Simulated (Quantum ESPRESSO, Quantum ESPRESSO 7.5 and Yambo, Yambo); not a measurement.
# A GW chain in Yambo: InS (Pnnm)

Wanted: ground state, empty states, screening and self-energy for InS (Pnnm).

Calculated with Quantum ESPRESSO 7.5 and Yambo 5.3.0; LDA and many-body steps on it, plane waves.

Most raw output is cut from this account.

The database entry behind the starting cell differs from later determinations by our own check (old, unrefined inner coordinates), so it need not match the best structure at ambient conditions.

## (1) Set-up

The structure is orthorhombic, space group Pnnm (No. 58). The conventional cell has a = 4.443 Å, b = 10.642 Å, c = 3.940 Å, α = 90.00°, β = 90.00°, γ = 90.00°. Nearest to In lie 3 S at 2.56 to 2.58 Å and 1 In at 2.80 Å. S has 3 In at 2.56 to 2.58 Å nearest. Farther neighbours and most contacts between anions are not listed.

The cell and positions come from the Crystallography Open Database and are kept as given unless a step says otherwise.

## (2) Ground state

This step: Quantum ESPRESSO 7.5; DFT, LDA, plane waves, norm-conserving pseudopotentials.

The ground-state density comes first.

Input file pw.in:

```
&control
  calculation = 'scf'
  prefix = 'x'
  outdir = 'o'
  pseudo_dir = 'pseudo'
/
&system
  ibrav = 0
  nat = 8
  ntyp = 2
  ecutwfc = 80.0
  nbnd = 62
  force_symmorphic = .true.
/
&electrons
  conv_thr = 1e-10
  electron_maxstep = 80
  mixing_beta = 0.5
/
ATOMIC_SPECIES
  In 114.82 In.upf
  S 32.06 S.upf
CELL_PARAMETERS angstrom
  4.4430000000 0.0000000000 0.0000000000
  0.0000000000 10.6420000000 0.0000000000
  0.0000000000 0.0000000000 3.9400000000
ATOMIC_POSITIONS crystal
  In 0.1250000000 0.1210000000 0.0000000000
  In 0.8750000000 0.8790000000 0.0000000000
  In 0.6250000000 0.3790000000 0.5000000000
  In 0.3750000000 0.6210000000 0.5000000000
  S 0.9950000000 0.3550000000 0.0000000000
  S 0.0050000000 0.6450000000 0.0000000000
  S 0.4950000000 0.1450000000 0.5000000000
  S 0.5050000000 0.8550000000 0.5000000000
K_POINTS automatic
  6 2 6 0 0 0
```

The run is started by

```
> OMP_NUM_THREADS=1 mpirun -n 4 pw.x -nk 4 -in pw.in > pw.out
```

The job ended after 3 min (4 MPI ranks of Arm Neoverse V1, shared host; peak memory 1.2 GiB; 12 min of CPU time).

This step gave:

```
total energy               : -22906.4585 eV
gap                        : 0.9225 eV
k of the valence top       : 0.3333, 0, 0
k of the conduction bottom : -0.5, -0.5, -0.5
least direct gap           : 1.600 eV
```

The gap is indirect, with the least direct gap 0.68 eV higher.

## (3) Bands along the symmetry lines

Levels along a band path, at the cheap level, show where the edges lie and whether the meshes to come will hold them.

Input file pw.in:

```
&control
  calculation = 'bands'
  prefix = 'x'
  outdir = 'o'
  pseudo_dir = 'pseudo'
/
&system
  ibrav = 0
  nat = 8
  ntyp = 2
  ecutwfc = 80.0
  nbnd = 60
  force_symmorphic = .true.
/
&electrons
  conv_thr = 1e-9
  electron_maxstep = 80
  diago_full_acc = .true.
  diago_thr_init = 5e-6
/
ATOMIC_SPECIES
  In 114.82 In.upf
  S 32.06 S.upf
CELL_PARAMETERS angstrom
  4.4430000000 0.0000000000 0.0000000000
  0.0000000000 10.6420000000 0.0000000000
  0.0000000000 0.0000000000 3.9400000000
ATOMIC_POSITIONS crystal
  In 0.1250000000 0.1210000000 0.0000000000
  In 0.8750000000 0.8790000000 0.0000000000
  In 0.6250000000 0.3790000000 0.5000000000
  In 0.3750000000 0.6210000000 0.5000000000
  S 0.9950000000 0.3550000000 0.0000000000
  S 0.0050000000 0.6450000000 0.0000000000
  S 0.4950000000 0.1450000000 0.5000000000
  S 0.5050000000 0.8550000000 0.5000000000
K_POINTS crystal
  100
  0.00000000 0.00000000 0.00000000 1
  0.06250000 0.00000000 0.00000000 1
  0.12500000 0.00000000 0.00000000 1
  0.18750000 0.00000000 0.00000000 1
  0.25000000 0.00000000 0.00000000 1
  0.31250000 0.00000000 0.00000000 1
  0.37500000 0.00000000 0.00000000 1
  0.43750000 0.00000000 0.00000000 1
  0.50000000 0.00000000 0.00000000 1
  0.50000000 0.06250000 0.00000000 1
  0.50000000 0.12500000 0.00000000 1
  0.50000000 0.18750000 0.00000000 1
  0.50000000 0.25000000 0.00000000 1
  0.50000000 0.31250000 0.00000000 1
  0.50000000 0.37500000 0.00000000 1
  0.50000000 0.43750000 0.00000000 1
  0.50000000 0.50000000 0.00000000 1
  0.43750000 0.50000000 0.00000000 1
  0.37500000 0.50000000 0.00000000 1
  0.31250000 0.50000000 0.00000000 1
  0.25000000 0.50000000 0.00000000 1
  0.18750000 0.50000000 0.00000000 1
  0.12500000 0.50000000 0.00000000 1
  0.06250000 0.50000000 0.00000000 1
  0.00000000 0.50000000 0.00000000 1
  0.00000000 0.43750000 0.00000000 1
  0.00000000 0.37500000 0.00000000 1
  0.00000000 0.31250000 0.00000000 1
  0.00000000 0.25000000 0.00000000 1
  0.00000000 0.18750000 0.00000000 1
  0.00000000 0.12500000 0.00000000 1
  0.00000000 0.06250000 0.00000000 1
  0.00000000 0.00000000 0.00000000 1
  0.00000000 0.00000000 0.06250000 1
  0.00000000 0.00000000 0.12500000 1
  0.00000000 0.00000000 0.18750000 1
  0.00000000 0.00000000 0.25000000 1
  0.00000000 0.00000000 0.31250000 1
  0.00000000 0.00000000 0.37500000 1
  0.00000000 0.00000000 0.43750000 1
  0.00000000 0.00000000 0.50000000 1
  0.06250000 0.00000000 0.50000000 1
  0.12500000 0.00000000 0.50000000 1
  0.18750000 0.00000000 0.50000000 1
  0.25000000 0.00000000 0.50000000 1
  0.31250000 0.00000000 0.50000000 1
  0.37500000 0.00000000 0.50000000 1
  0.43750000 0.00000000 0.50000000 1
  0.50000000 0.00000000 0.50000000 1
  0.50000000 0.06250000 0.50000000 1
  0.50000000 0.12500000 0.50000000 1
  0.50000000 0.18750000 0.50000000 1
  0.50000000 0.25000000 0.50000000 1
  0.50000000 0.31250000 0.50000000 1
  0.50000000 0.37500000 0.50000000 1
  0.50000000 0.43750000 0.50000000 1
  0.50000000 0.50000000 0.50000000 1
  0.43750000 0.50000000 0.50000000 1
  0.37500000 0.50000000 0.50000000 1
  0.31250000 0.50000000 0.50000000 1
  0.25000000 0.50000000 0.50000000 1
  0.18750000 0.50000000 0.50000000 1
  0.12500000 0.50000000 0.50000000 1
  0.06250000 0.50000000 0.50000000 1
  0.00000000 0.50000000 0.50000000 1
  0.00000000 0.43750000 0.50000000 1
  0.00000000 0.37500000 0.50000000 1
  0.00000000 0.31250000 0.50000000 1
  0.00000000 0.25000000 0.50000000 1
  0.00000000 0.18750000 0.50000000 1
  0.00000000 0.12500000 0.50000000 1
  0.00000000 0.06250000 0.50000000 1
  0.00000000 0.00000000 0.50000000 1
  0.50000000 0.00000000 0.00000000 1
  0.50000000 0.00000000 0.06250000 1
  0.50000000 0.00000000 0.12500000 1
  0.50000000 0.00000000 0.18750000 1
  0.50000000 0.00000000 0.25000000 1
  0.50000000 0.00000000 0.31250000 1
  0.50000000 0.00000000 0.37500000 1
  0.50000000 0.00000000 0.43750000 1
  0.50000000 0.00000000 0.50000000 1
  0.00000000 0.50000000 0.00000000 1
  0.00000000 0.50000000 0.06250000 1
  0.00000000 0.50000000 0.12500000 1
  0.00000000 0.50000000 0.18750000 1
  0.00000000 0.50000000 0.25000000 1
  0.00000000 0.50000000 0.31250000 1
  0.00000000 0.50000000 0.37500000 1
  0.00000000 0.50000000 0.43750000 1
  0.00000000 0.50000000 0.50000000 1
  0.50000000 0.50000000 0.00000000 1
  0.50000000 0.50000000 0.06250000 1
  0.50000000 0.50000000 0.12500000 1
  0.50000000 0.50000000 0.18750000 1
  0.50000000 0.50000000 0.25000000 1
  0.50000000 0.50000000 0.31250000 1
  0.50000000 0.50000000 0.37500000 1
  0.50000000 0.50000000 0.43750000 1
  0.50000000 0.50000000 0.50000000 1
```

Run time: 2.1 min. Hardware: 4 MPI ranks; peak memory 0.72 GiB.

Numbers from this step:

```
gap                        : 0.5121 eV
k of the valence top       : 0.375, 0, 0
k of the conduction bottom : 0, 0.3125, 0
least direct gap           : 1.280 eV
```

The gap is 0.512 eV, −0.410 eV from the run before at this level.

Electronic bands along the path, in eV, zero at the top of the highest filled band:

```tsv
point	band 51	band 52	band 53	band 54	band 55	band 56	band 57	band 58
Γ	-1.87	-1.38	-1.26	-1.03	1.08	2.23	2.99	3.26
halfway	-1.31	-1.28	-1.18	-0.53	1.76	2.19	2.71	3.02
X	-0.86	-0.86	-0.36	-0.36	1.69	1.69	2.92	2.92
halfway	-1.18	-1.18	-0.27	-0.27	1.66	1.66	2.87	2.87
S	-1.61	-1.61	-0.21	-0.21	1.60	1.60	2.94	2.94
halfway	-1.47	-1.47	-0.61	-0.61	1.36	1.36	2.75	2.75
Y	-1.50	-1.50	-1.18	-1.18	0.87	0.87	3.37	3.37
halfway	-1.73	-1.45	-1.32	-0.78	0.58	1.76	3.17	3.65
Γ	-1.87	-1.38	-1.26	-1.03	1.08	2.23	2.99	3.26
halfway	-1.55	-1.31	-1.25	-1.06	2.09	2.32	2.53	3.28
Z	-1.18	-1.18	-0.98	-0.98	1.79	1.79	2.64	2.64
halfway	-1.97	-1.97	-1.35	-1.35	2.23	2.23	2.74	2.74
U	-2.69	-2.69	-2.06	-2.06	1.94	1.94	3.69	3.69
halfway	-2.53	-2.53	-1.62	-1.62	1.40	1.40	3.77	3.77
R	-2.84	-2.84	-1.08	-1.08	0.81	0.81	3.87	3.87
halfway	-1.83	-1.83	-1.17	-1.17	1.36	1.36	3.08	3.08
T	-1.40	-1.40	-0.94	-0.94	1.74	1.74	2.59	2.59
halfway	-1.28	-1.28	-0.96	-0.96	1.79	1.79	2.56	2.56
Z	-1.18	-1.18	-0.98	-0.98	1.79	1.79	2.64	2.64
jump to X	-0.86	-0.86	-0.36	-0.36	1.69	1.69	2.92	2.92
halfway	-1.51	-1.51	-0.98	-0.98	2.21	2.21	3.29	3.29
U	-2.69	-2.69	-2.06	-2.06	1.94	1.94	3.69	3.69
jump to Y	-1.50	-1.50	-1.18	-1.18	0.87	0.87	3.37	3.37
halfway	-1.68	-1.68	-0.81	-0.81	1.42	1.42	3.09	3.09
T	-1.40	-1.40	-0.94	-0.94	1.74	1.74	2.59	2.59
jump to S	-1.61	-1.61	-0.21	-0.21	1.60	1.60	2.94	2.94
```

## (4) Empty states on the mesh, 4×1×4 mesh, 250 bands

The sums over transitions need many empty states on a uniform mesh; this step solves for them.

Input file pw.in:

```
&control
  calculation = 'nscf'
  prefix = 'x'
  outdir = 'o'
  pseudo_dir = 'pseudo'
/
&system
  ibrav = 0
  nat = 8
  ntyp = 2
  ecutwfc = 80.0
  nbnd = 250
  force_symmorphic = .true.
/
&electrons
  conv_thr = 1e-9
  electron_maxstep = 80
  diago_full_acc = .true.
  diago_thr_init = 5e-6
/
ATOMIC_SPECIES
  In 114.82 In.upf
  S 32.06 S.upf
CELL_PARAMETERS angstrom
  4.4430000000 0.0000000000 0.0000000000
  0.0000000000 10.6420000000 0.0000000000
  0.0000000000 0.0000000000 3.9400000000
ATOMIC_POSITIONS crystal
  In 0.1250000000 0.1210000000 0.0000000000
  In 0.8750000000 0.8790000000 0.0000000000
  In 0.6250000000 0.3790000000 0.5000000000
  In 0.3750000000 0.6210000000 0.5000000000
  S 0.9950000000 0.3550000000 0.0000000000
  S 0.0050000000 0.6450000000 0.0000000000
  S 0.4950000000 0.1450000000 0.5000000000
  S 0.5050000000 0.8550000000 0.5000000000
K_POINTS automatic
  4 1 4 0 0 0
```

Wall time 2.3 min (4 MPI ranks); peak memory 1.6 GiB; 9.1 min of CPU time.

Numbers from this step:

```
gap                                                           : 1.440 eV
k of the valence top                                          : -0.5, 0, 0
k of the conduction bottom                                    : 0, 0, 0
least direct gap                                              : 2.051 eV
k points computed                                             : 9
lowest point of the top converged band, above the valence top : 52.0011 eV
```

On this mesh the gap is 1.440 eV. The earlier step found 0.922 eV, so this mesh misses an edge.

## (5) Conversion and set-up

This step: Yambo 5.3.0; conversion and set-up on LDA, plane waves, norm-conserving pseudopotentials.

The states are converted to the many-body program's format and the q mesh is built.

The run is started by

```
> (cd o/x.save; p2y > p2y.log; mv SAVE ../..); yambo > setup.log
```

## (6) Screening and self-energy, 4×1×4 mesh, 250 bands, screening to 115.6 eV

Now the one-shot GW correction: screening in the RPA, then the self-energy of the levels asked for.

This step: G0W0 on LDA, plane waves, norm-conserving pseudopotentials.

Input file gw1.in:

```
HF_and_locXC
gw0
dyson
ppa
em1d
rim_cut
RandQpts= 1000000
RandGvec= 1 RL
EXXRLvcs= 80 Ry
VXCRLvcs= 320 Ry
Chimod= "HARTREE"
% BndsRnXp
 1 | 250 |
%
NGsBlkXp= 8.5 Ry
% LongDrXp
 1 | 1 | 1 |
%
% GbndRnge
 1 | 250 |
%
DysSolver= "n"
ExtendOut
PPAPntXp= 27.21138 eV
% QPkrange
 1 | 9 | 45 | 60 |
%
```

The run is started by

```
> OMP_NUM_THREADS=1 mpirun -n 4 yambo -F gw1.in -J gw1 -C gw1 > gw1.log
```

This step gave:

```
G0W0 gap on the mesh                         : 2.229 eV
starting gap on the mesh                     : 1.440 eV
k of the valence top                         : -0.5, 0, 0
k of the conduction bottom                   : 0, 0, 0
least direct G0W0 gap on the computed points : 2.813 eV
Z at the valence top                         : 0.7938
Z at the conduction bottom                   : 0.7975
```

The gap on the mesh goes from 1.44 eV to 2.23 eV, a correction of +0.79 eV. The start differs from the 0.92 eV found before because the two sample other k points.

Limits: finite bands, cutoff and mesh; no spin-orbit coupling; coarse k mesh. v1 is the top filled band, c1 the lowest empty one. The levels before and after the correction (eV, zero at the valence-band top of each column):

```tsv
	conduction bottom	valence top
Kohn-Sham	1.44	0.00
G0W0	2.23	0.00
```

```tsv
	level	energy (eV)
Kohn-Sham	Γ v3	-1.016
Kohn-Sham	Γ v2	-0.897
Kohn-Sham	Γ v1	-0.672
Kohn-Sham	Γ c1	1.440
Kohn-Sham	Γ c2	2.591
Kohn-Sham	Γ c3	3.350
Kohn-Sham	(-0.5 0 0) v3	-0.494
Kohn-Sham	(-0.5 0 0) v2-v1	0.000
Kohn-Sham	(-0.5 0 0) c1-c2	2.051
Kohn-Sham	(-0.5 0 0) c3	3.277
G0W0	Γ v3	-1.278
G0W0	Γ v2	-1.138
G0W0	Γ v1	-0.747
G0W0	Γ c1	2.229
G0W0	Γ c2	3.301
G0W0	Γ c3	4.088
G0W0	(-0.5 0 0) v3	-0.700
G0W0	(-0.5 0 0) v2-v1	0.000
G0W0	(-0.5 0 0) c1-c2	2.813
G0W0	(-0.5 0 0) c3	4.162
```

## (7) Where the time went

Times are wall times on the hardware named with each run, good to a factor of about two.

```tsv
step	time	memory (GiB)
ground state	3 min	1.2
bands along the symmetry lines	2.1 min	0.72
empty states on the mesh	2.3 min	1.6
```

## (8) Outcome

| Item | Value |
| --- | --- |
| LDA gap | 0.51 eV, indirect |
| G0W0 gap on the mesh | 2.23 eV |
| G0W0 gap over the zone (rigid shift) | 1.30 eV |
| GW settings | 4×1×4 mesh, 250 bands, screening to 115.6 eV, Godby-Needs plasmon pole |
| known limits | not at the basis limit; no spin-orbit coupling; coarse k mesh |

What this shows: G0W0 moves the gap on the mesh from 1.44 eV to 2.23 eV (+0.79 eV), with Z of 0.79 and 0.80 at the edges. The mesh misses the band edges by 0.93 eV in all; a rigid shift gives 1.30 eV for the zone. The dearest step here is «screening and self-energy». Bands and cutoff are finite, so the gap is not at the basis limit. The miss can reach some tenths of an eV and take either sign; the mesh is an error of its own. A denser mesh or path gives a starting gap of 0.51 eV: the GW mesh misses a band edge, so its gaps are not the fundamental one. The 4×1×4 mesh is coarse for this cell, which bears on the long-range parts of exchange and screening. The many-body steps are scalar-relativistic: spin-orbit coupling is not in them.

[Paths, hosts, dates, memory and timing lines, banners, echoed tables and standing remarks are left out of the program output.]

[Logs are printed without paths, hosts, clocks, repeated set-up lines and the standing remarks that a program may print on its own settings, such as how far it seeks lower states.]

[Runs of the session that timed out or met a known fault of the program may be left out.]

[Hosts, paths, dates, database ids (printed as entryN), source tags and the programs' standing remarks are cut or masked in the printed files.]
